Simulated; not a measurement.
# AlN (P6_3mc): Si_Al, q = 0, part 2 of 2

Wanted: the geometry of Si_Al at charge 0 in AlN (P6_3mc), and the states that it brings. We take a cell of 72 host atoms with 1 Al taken out and 1 Si put in.

Plane-wave PAW DFT, r2SCAN; relaxation and single points of a defect supercell.

So far: The structure; Relaxing the atoms, r2SCAN.

## Step 2: Relaxing the atoms, r2SCAN (continued)

Level of this step: plane-wave PAW DFT, r2SCAN; relaxation of all atoms of a defect supercell; PAW set soft_1.

Relaxation path:

```tsv
step	energy less that of the first step (eV)	largest force component (eV/Å)
1	0.0000	2.3475
2	-1.8810	1.3901
3	-2.6270	0.7548
4	-2.7180	0.3559
5	-2.7351	0.1501
6	-2.7266	0.2387
7	-2.7384	0.0371
8	-2.7385	0.0070
```

Relaxation step 6 was tried and not accepted.

The atoms that moved most (Å, from the sites as typed, ahead of the random displacement, the mean shift of all atoms taken out):

```tsv
atom	dx	dy	dz	length
Si34	0.000	-0.203	0.066	0.214
N43	-0.004	-0.161	0.060	0.172
Al2	0.095	0.051	0.033	0.113
Al26	-0.095	0.051	0.032	0.112
N35	-0.004	0.081	-0.043	0.092
N11	0.003	0.082	-0.041	0.092
N3	-0.002	-0.039	-0.049	0.062
Al41	0.000	-0.036	0.031	0.048
```

The largest force component ends at 0.0070 eV/Å, within the tolerance of 0.02 eV/Å. The energy fell by 2.74 eV, counted from the randomly displaced start.

Neighbours of Si34 at the end:

```tsv
atom	distance (Å)
N35	1.806
N11	1.806
N40	1.811
N43	1.930
Al26	2.839
Al2	2.839
Al37	2.965
Al13	2.966
```

## Step 3: Single point

Defect states can disperse in a cell of this size, so the energy is taken again at a 2×2×2 shifted mesh, on the relaxed structure. This run also reports how far each state near the gap is spread, and the spin density at the nuclei.

The sampling is now a 2×2×2 shifted mesh.

q0_M1.point/input.yaml

```yaml
crystal:
  checkpoint: "../q0_M1.relax.run"
  host: checkpoint
basis:
  ecutwfc: 500
  xc_grid: 2
hamiltonian:
  xc: r2scan
  pseudopotentials: { kind: paw, paw: { folder: soft_1 } }
kpoints:
  mp_grid: { grid: [2, 2, 2], shift: [0.5, 0.5, 0.5] }
magnetization:
  spin_polarized: true
  initial_magnetization: 1
  spin_locking: { lock_magnetization: hard }
scf:
  occupations: { method: fermi_dirac, width: 0.01 }
  max_iter: 60
output:
  forces: true
  eigenvalues: true
  charged_corrections:
    epsilon: [4.49, 4.49, 4.72]
    static_epsilon: [8.15, 8.15, 9.65]
    defect_position: [0.444444, 0.555556, 0.499602]
  eigenstates: { localisation: true }
  populations: true
  efg: {}
  band_densities: [{ bands: [v1, v1] }, { bands: [c1, c1] }]
  write_density: true
  write_potential: true
  volumetric_format: npy
  elf: true
checkpoint:
  read: "../q0_M1.relax.run"
  write: "../q0_M1.point.run"
  compress: false
  write_wavefunctions: false
  write_every: 100000
```

The run is started by

```console
> dft run input.yaml --threads 4 --pin off --max-ram 7536MiB --backend cpu --events-out ev --progress --plain --runs-dir out
```

Numbers of over 12 decimals in the logs are rounded to 6 here.

The log of the run:

```text
[...]
crystal.checkpoint: the structure is that of <dir>, a `relax` run, at its step 8: its result, under r2scan at a charge of 0 e; 72 atoms read, 0 with a starting moment; crystal.structure_sha256 for this input is
[...]
Crystal: 72 atoms, lattice volume = 748.907 Å³
Basis set: ecut = 500 eV, 18913 PW (Γ), exchange–correlation on 144×144×150 points (8 copies of the dense FFT grid, shifted against one another)
Bands: 217, of which v1, the nominal top of the filled ones, is band 145 counted from 1 (144 counted from 0)
Symmetry: 1 space group operations
[...]
k-points: 4 of 8 (time reversal used)
[...]
Stability of the state it starts from, as read at its close in the collinear treatment: not read, because the mixer in use, unlike msr1, does not test its closes by its own steps (another_mixer); its run was given moments
Starting moments: Σ|m| = 1 μB on 72 of 72 sites; this step starts from the density that it was given
[...]
SCF iter   9: F=-33520.520822 eV  HF=-33520.520822 eV  |F-HF|=1.94e-9  |Δ(HF+E_count)|=  2.40e-10  Δρ=7.31e-7 (↑7.31e-7 ↓7.05e-7)  dr2=1.18e-8  dr2_τ=1.06e-10  dr2_m=2.82e-10  M=1.000 μB ∫|m|=1.090 μB  ethr=1.48e-11  ⟨swp⟩=6.9  Hψ=7840  notcnv=0
SCF 1 converged in 9 iterations: F = -33520.520822 eV  dr2 = 1.18e-8
[...]
this state was not tested for a lower state beside it, because the mixer in use, unlike msr1, does not test its closes by its own steps (another_mixer; see scf.mixing.algorithm and scf.lower_state_search)
SCF converged after 9 iterations
Magnetization: 1.0000 μB (145.0000 up, 144.0000 down)
Absolute magnetization: 1.0942 μB (∫|ρ↑−ρ↓|, with the PAW one-centre terms)
[...]
Per-site moments (μB) at R_I (Å): [(0.000826986, 0.772078), (0.0093075, 0.776836), (0.029155, 0.767340), [... 69 left out ...]
Free energy (F): -33520.520822 eV
[...]
Internal energy: -33520.520822 eV  (E = F + TS)
E sigma→0 (E₀):  -33520.520822 eV
Fermi energy:    11.793883 (↑ 11.813813, ↓ 9.573549) eV
[...]
--- Forces (eV/Å), atoms counted from 1 ---
  atom   1  Al     0.02345008    -0.02101678    -0.02689647
  atom   2  Al    -0.03309855    -0.00156945    -0.02765750
  [... 8 atoms left out ...]
  atom  11  N      0.05557417    -0.03054815     0.03728173
  [... 1 atom left out ...]
  atom  13  Al     0.01499531    -0.01285181    -0.01340440
  [... 12 atoms left out ...]
  atom  26  Al    -0.00639125    -0.01483966    -0.01827156
  [... 7 atoms left out ...]
  atom  34  Si    -0.01993762     0.05599213    -0.03707643
  atom  35  N     -0.04281709     0.00008654     0.06950920
  [... 1 atom left out ...]
  atom  37  Al     0.04229154    -0.01937845    -0.00912509
  [... 2 atoms left out ...]
  atom  40  N     -0.03454429    -0.02613644    -0.05055699
  atom  41  Al     0.03104351    -0.01880190    -0.02291974
  [... 1 atom left out ...]
  atom  43  N      0.07123799    -0.01822650     0.03673448
  [... 29 atoms left out ...]
  max |Σ_I F_I| component: 1.89e-2 eV/Å
--- PAW observables at the nuclei: V_zz in 10²¹ V/m², potentials from the cell's mean, atoms counted from 1 ---
  [... 2 lines on atoms farther from the defect left out ...]
  atom   2  Al V_zz =    -0.884489   η = 0.1675   by run symmetry: allowed
            electrostatic potential = -1230.659128 V   contact ρ = 10107.692117 e/Å³   contact ρ_s (e/Å³): all electrons +0.027888, valence +0.024420
  [... 16 lines on atoms farther from the defect left out ...]
  atom  11  N  V_zz =    +1.960960   η = 0.4234   by run symmetry: allowed
[...]
atom  13  Al V_zz =    -0.737612   η = 0.9642   by run symmetry: allowed
[...]
atom  26  Al V_zz =    -0.830853   η = 0.1790   by run symmetry: allowed
[...]
atom  34  Si V_zz =    +0.606662   η = 0.3361   by run symmetry: allowed
[...]
atom  35  N  V_zz =    +1.971146   η = 0.4175   by run symmetry: allowed
[...]
atom  37  Al V_zz =    -0.686549   η = 0.8912   by run symmetry: allowed
[...]
atom  40  N  V_zz =    +2.016220   η = 0.5326   by run symmetry: allowed
[...]
atom  41  Al V_zz =    +0.707138   η = 0.6269   by run symmetry: allowed
[...]
atom  43  N  V_zz =    +2.638890   η = 0.0491   by run symmetry: allowed
[...]
--- Band table (eV; the first three rows and the last of 8) ---
[...]
[... further k-points left out ...]
--- Löwdin populations: 72 sites ---
  site symbol       q [e]    m [muB]
     0     Al      1.8624     0.0039
     1     Al      1.9427     0.1094
  [... 8 atoms left out ...]
    10      N      6.0038     0.0724
  [... 1 atom left out ...]
    12     Al      1.8631    -0.0016
  [... 12 atoms left out ...]
    25     Al      1.9426     0.1095
  [... 7 atoms left out ...]
    33     Si      2.7873     0.2503
    34      N      6.0037     0.0720
  [... 1 atom left out ...]
    36     Al      1.8633    -0.0016
  [... 2 atoms left out ...]
    39      N      5.9976     0.0423
    40     Al      1.8779     0.0026
  [... 1 atom left out ...]
    42      N      5.9955     0.0067
  [... 29 atoms left out ...]
  spilling = 0.008812 (of n_electrons = 289.000000)
--- Band densities, each state counted as filled ---
  window                                       electrons  max residual (eV)  cut levels
  bands: [v1, v1]                    1.000000 + 1.000000             3.8e-4           0
  bands: [c1, c1]                    1.000000 + 1.000000             3.4e-4           0
```

Run time: 3.8 min. Hardware: 4 threads of Arm Neoverse V1, shared host; peak memory 4.6 GiB; 15 min of CPU time.

Under r2SCAN at a 2×2×2 shifted mesh the largest force component on this structure is 0.07 eV/Å.

From eigenstates.tsv, first k-point; energies on the run's zero. The participation number counts the atoms that a state is spread over, of 72; bands count from 0.

```tsv
spin	band	energy (eV)	occupation	participation	largest share on	share
down	138	6.371	1.00	46.1	N51	0.03
down	139	6.386	1.00	38.9	N27	0.05
down	140	6.545	1.00	40.6	N36	0.05
down	141	6.575	1.00	40.0	N27	0.05
down	142	6.612	1.00	39.5	N51	0.04
down	143	6.727	1.00	39.1	N51	0.05
down	144	12.770	0.00	41.8	Si34	0.09
down	145	12.799	0.00	63.6	Si34	0.04
down	146	12.952	0.00	65.1	Si34	0.03
down	147	13.095	0.00	64.5	Si34	0.04
down	148	13.152	0.00	65.9	Al21	0.03
up	139	6.377	1.00	39.0	N27	0.05
up	140	6.533	1.00	40.0	N36	0.05
up	141	6.564	1.00	40.1	N27	0.05
up	142	6.603	1.00	39.6	N52	0.04
up	143	6.718	1.00	38.5	N51	0.05
up	144	11.190	1.00	10.1	Si34	0.23
up	145	12.766	0.00	64.4	Si34	0.03
up	146	12.904	0.00	66.8	Al37	0.03
up	147	13.032	0.00	68.0	N11	0.02
up	148	13.130	0.00	63.8	Al21	0.03
up	149	13.152	0.00	66.0	Al57	0.03
```

Under r2SCAN at the first k-point of a 2×2×2 shifted mesh, the highest filled state is spin up, spread over 10 of 72 atoms, and the lowest empty one, 1.58 eV above it, is spin up, spread over 64 of 72 atoms.

Löwdin populations of the atoms near the centre, and their excess over far atoms of the same element, which can also hold differences between inequivalent host sites (the log counts sites from 0):

```tsv
atom	distance from the centre (Å)	electrons	excess
Si34	0.21	2.787	-
N43	1.72	5.996	-0.071
N40	1.86	5.998	-0.069
N11	1.86	6.004	-0.063
N35	1.86	6.004	-0.063
Al2	3.01	1.943	0.076
Al26	3.01	1.943	0.076
Al41	3.03	1.878	0.011
```

The largest moments in the atoms' spheres: N11 0.05, N35 0.05, Si34 0.05, N40 0.04, N3 0.03, N32 0.02 μB.

Contact couplings A = (2/3) μ0 ge μB gN μN ρs / (2S h), for each element's most abundant magnetic isotope:

```tsv
atom	isotope	distance from the centre (Å)	contact spin density (e/Å³)	A (MHz)
Si34	29Si	0.21	1.16	-152.5
Al45	27Al	3.08	0.341	59.0
N11	14N	1.86	0.958	45.9
N35	14N	1.86	0.957	45.8
N40	14N	1.86	0.728	34.9
Al53	27Al	5.36	0.150	25.9
Al29	27Al	5.36	0.148	25.5
Al58	27Al	3.12	0.124	21.3
N3	14N	3.68	0.445	21.3
Al10	27Al	3.12	0.123	21.3
```

Spin density in the ac plane at fractional y = 0.556, through the centre, with atoms of Al and N and Si within 0.45 Å of it.

Ten even steps from '_' (-0.23 × 1e-2 e/Å³) to '@' (6.55 × 1e-2 e/Å³), each cell a mean:
```
____________________________________________________
____________________________________________________
____________________________________________________
____________________________________________________
____________________________________________________
____________________________________________________
____________________________________________________
____________________--@@##::________________________
____________________::##**..________________________
____________________________________________________
____________________________________________________
______________________..____________________________
________________....________..______________________
______..::::..____________________..::::..__________
______..::::..__________________..::::::..__________
______....::....________________..::::..____________
__________....__________________....________________
____________________________________________________
____..::..____________________________::::__________
______....____________________________....__________
____________________________________________________
____________________________________________________
____________________________________________________
____________________________________________________
```
Columns run along a (9.3 Å), rows up along c (10.0 Å). Atoms in or near the plane, at fractional coordinates: Al at (0.11, 0.50), N at (0.11, 0.19), Al at (0.11, 0.00), N at (0.11, 0.69), Si at (0.43, 0.51), N at (0.44, 0.19), Al at (0.45, 0.00), N at (0.45, 0.69), Al at (0.78, 0.50), N at (0.78, 0.19), Al at (0.78, 0.00), N at (0.78, 0.69).

Valence density in the ac plane at fractional y = 0.556, through the centre, with atoms of Al and N and Si within 0.45 Å of it. It is the smooth field of the valence electrons, not physical close to the nuclei.

Ten even steps from '_' (0.1 e/Å³) to '@' (3.4 e/Å³), each cell a mean:
```
____________......____________......__________......
____________......____________......__________......
____________________________________________________
____________________________________________________
____________________________________________________
__..::--::..________..::::..________..::--::..______
..==##%%++..______..++%%##==..______::**%%##::..____
..==@@@@**::______::**@@@@==..______--%%@@%%--______
__::++**--..______..--**++::________..==**==..______
____......__________..::::..__________......________
____________________________________________________
____________________________________________________
____________........________........__________......
____________........________........__________......
______________..______________....__________________
____________________________________________________
____________________________________________________
__..::--::__________..::::..________..::--::..______
..==##%%++..______..++%%##==..______::**%%##::..____
..==@@@@**::______::**@@@@==..______--%%@@%%--..____
__::++**--..______..--**++::________..==**==..______
__........__________..::....__________..::..________
____________________________________________________
____________________________________________________
```
Columns run along a (9.3 Å), rows up along c (10.0 Å). Atoms in or near the plane, at fractional coordinates: Al at (0.11, 0.50), N at (0.11, 0.19), Al at (0.11, 0.00), N at (0.11, 0.69), Si at (0.43, 0.51), N at (0.44, 0.19), Al at (0.45, 0.00), N at (0.45, 0.69), Al at (0.78, 0.50), N at (0.78, 0.19), Al at (0.78, 0.00), N at (0.78, 0.69).

Electrostatic potential energy in the ac plane at fractional y = 0.556, through the centre, with atoms of Al and N and Si within 0.45 Å of it. With pseudopotentials it is smooth inside the atoms' cores, unlike the true potential.

Ten even steps from '0' (-35 eV) to '9' (11 eV), each cell a mean:
```
76897799977986799868986899
97666899986667999986667999
99889999999889999998889999
99999999999999999999999999
99999988899999988899999888
89778977788779877898789877
86104887884116877872027877
95002898982004998971017989
98436999996337999995359999
98778999997668999997779999
86776799973224899976767899
76997699961532799868996899
76897799972213899867986899
97666899986457999986667999
99889999999899999998889999
99999999999999999999999999
99999988899999988899999888
89778876788779876898789877
86104877784016877872027877
94002898982004988971017999
98436999996348999995359999
98778999998778999997779999
86776799976776899976767999
76997699967996799868986899
```
Columns run along a (9.3 Å; values clipped at the 3rd and 97th percentile), rows up along c (10.0 Å). Atoms in or near the plane, at fractional coordinates: Al at (0.11, 0.50), N at (0.11, 0.19), Al at (0.11, 0.00), N at (0.11, 0.69), Si at (0.43, 0.51), N at (0.44, 0.19), Al at (0.45, 0.00), N at (0.45, 0.69), Al at (0.78, 0.50), N at (0.78, 0.19), Al at (0.78, 0.00), N at (0.78, 0.69).

From the caveats of place-levels on the r2SCAN run of this state at a 2×2×2 shifted mesh, each cut to its opening words:

- charge 0 (1 μB): its displacements don't fall off away from the defect: farther atoms stand 0.012 Å off the host's places
- charge 0 (1 μB): flagged: stability check not made

## Step 4: What came out

* charge: 0
* total moment: 1.00 μB, locked in the input
* energy gained in the first finished relaxation of this state as set up: 2.74 eV, from the randomly displaced start
* largest displacement from the ideal sites: 0.21 Å
* neighbours of Si34: N 1.81, N 1.81, N 1.81, N 1.93, Al 2.84, Al 2.84 Å
* move of Si34 off its site: 0.21 Å
* highest filled state at the first k-point: spin up, spread over 10 of 72 atoms
* lowest empty state at the first k-point: 1.58 eV above it, spin up, spread over 64 of 72 atoms
* largest contact hyperfine coupling: -152 MHz (29Si, Si34)

**Reading.** At charge 0 the cell relaxes by 2.74 eV from its start (a figure that depends in part on that start) in its first finished relaxation; after the last one (r2SCAN) atoms stand up to 0.21 Å from the ideal sites; at the first k-point the highest filled state is spread over 10 of 72 atoms and the lowest empty one lies 1.58 eV above it. place-levels (r2SCAN) holds charge 0 at 1 μB, and puts (+1/0) at 5.05 eV (no change of the lowest state) and (0/−1) at 4.88 eV (no change of the lowest state) above the valence top, with a gap of 4.88 eV. The energy fell by 2.739 eV from the randomly displaced start; against the sites as typed, Si34 ends farthest off, by 0.21 Å, once the mean shift is taken out. Keep in mind: r2SCAN makes the gap too small and tends to spread out bound carriers.

[Logs are printed without paths, hosts, clocks, repeated set-up lines and the standing remarks that a program may print on its own settings, such as how far it seeks lower states.]

[Hosts, paths, dates, database ids (printed as entryN), source tags and the programs' standing remarks are cut or masked in the printed files.]

[A defect's name tells the site on which it was built; relaxed atoms can leave that site.]

[For some hosts the program warned that the k-mesh of the response run may be too coarse for force constants and the static dielectric constant; such warnings are not shown here.]
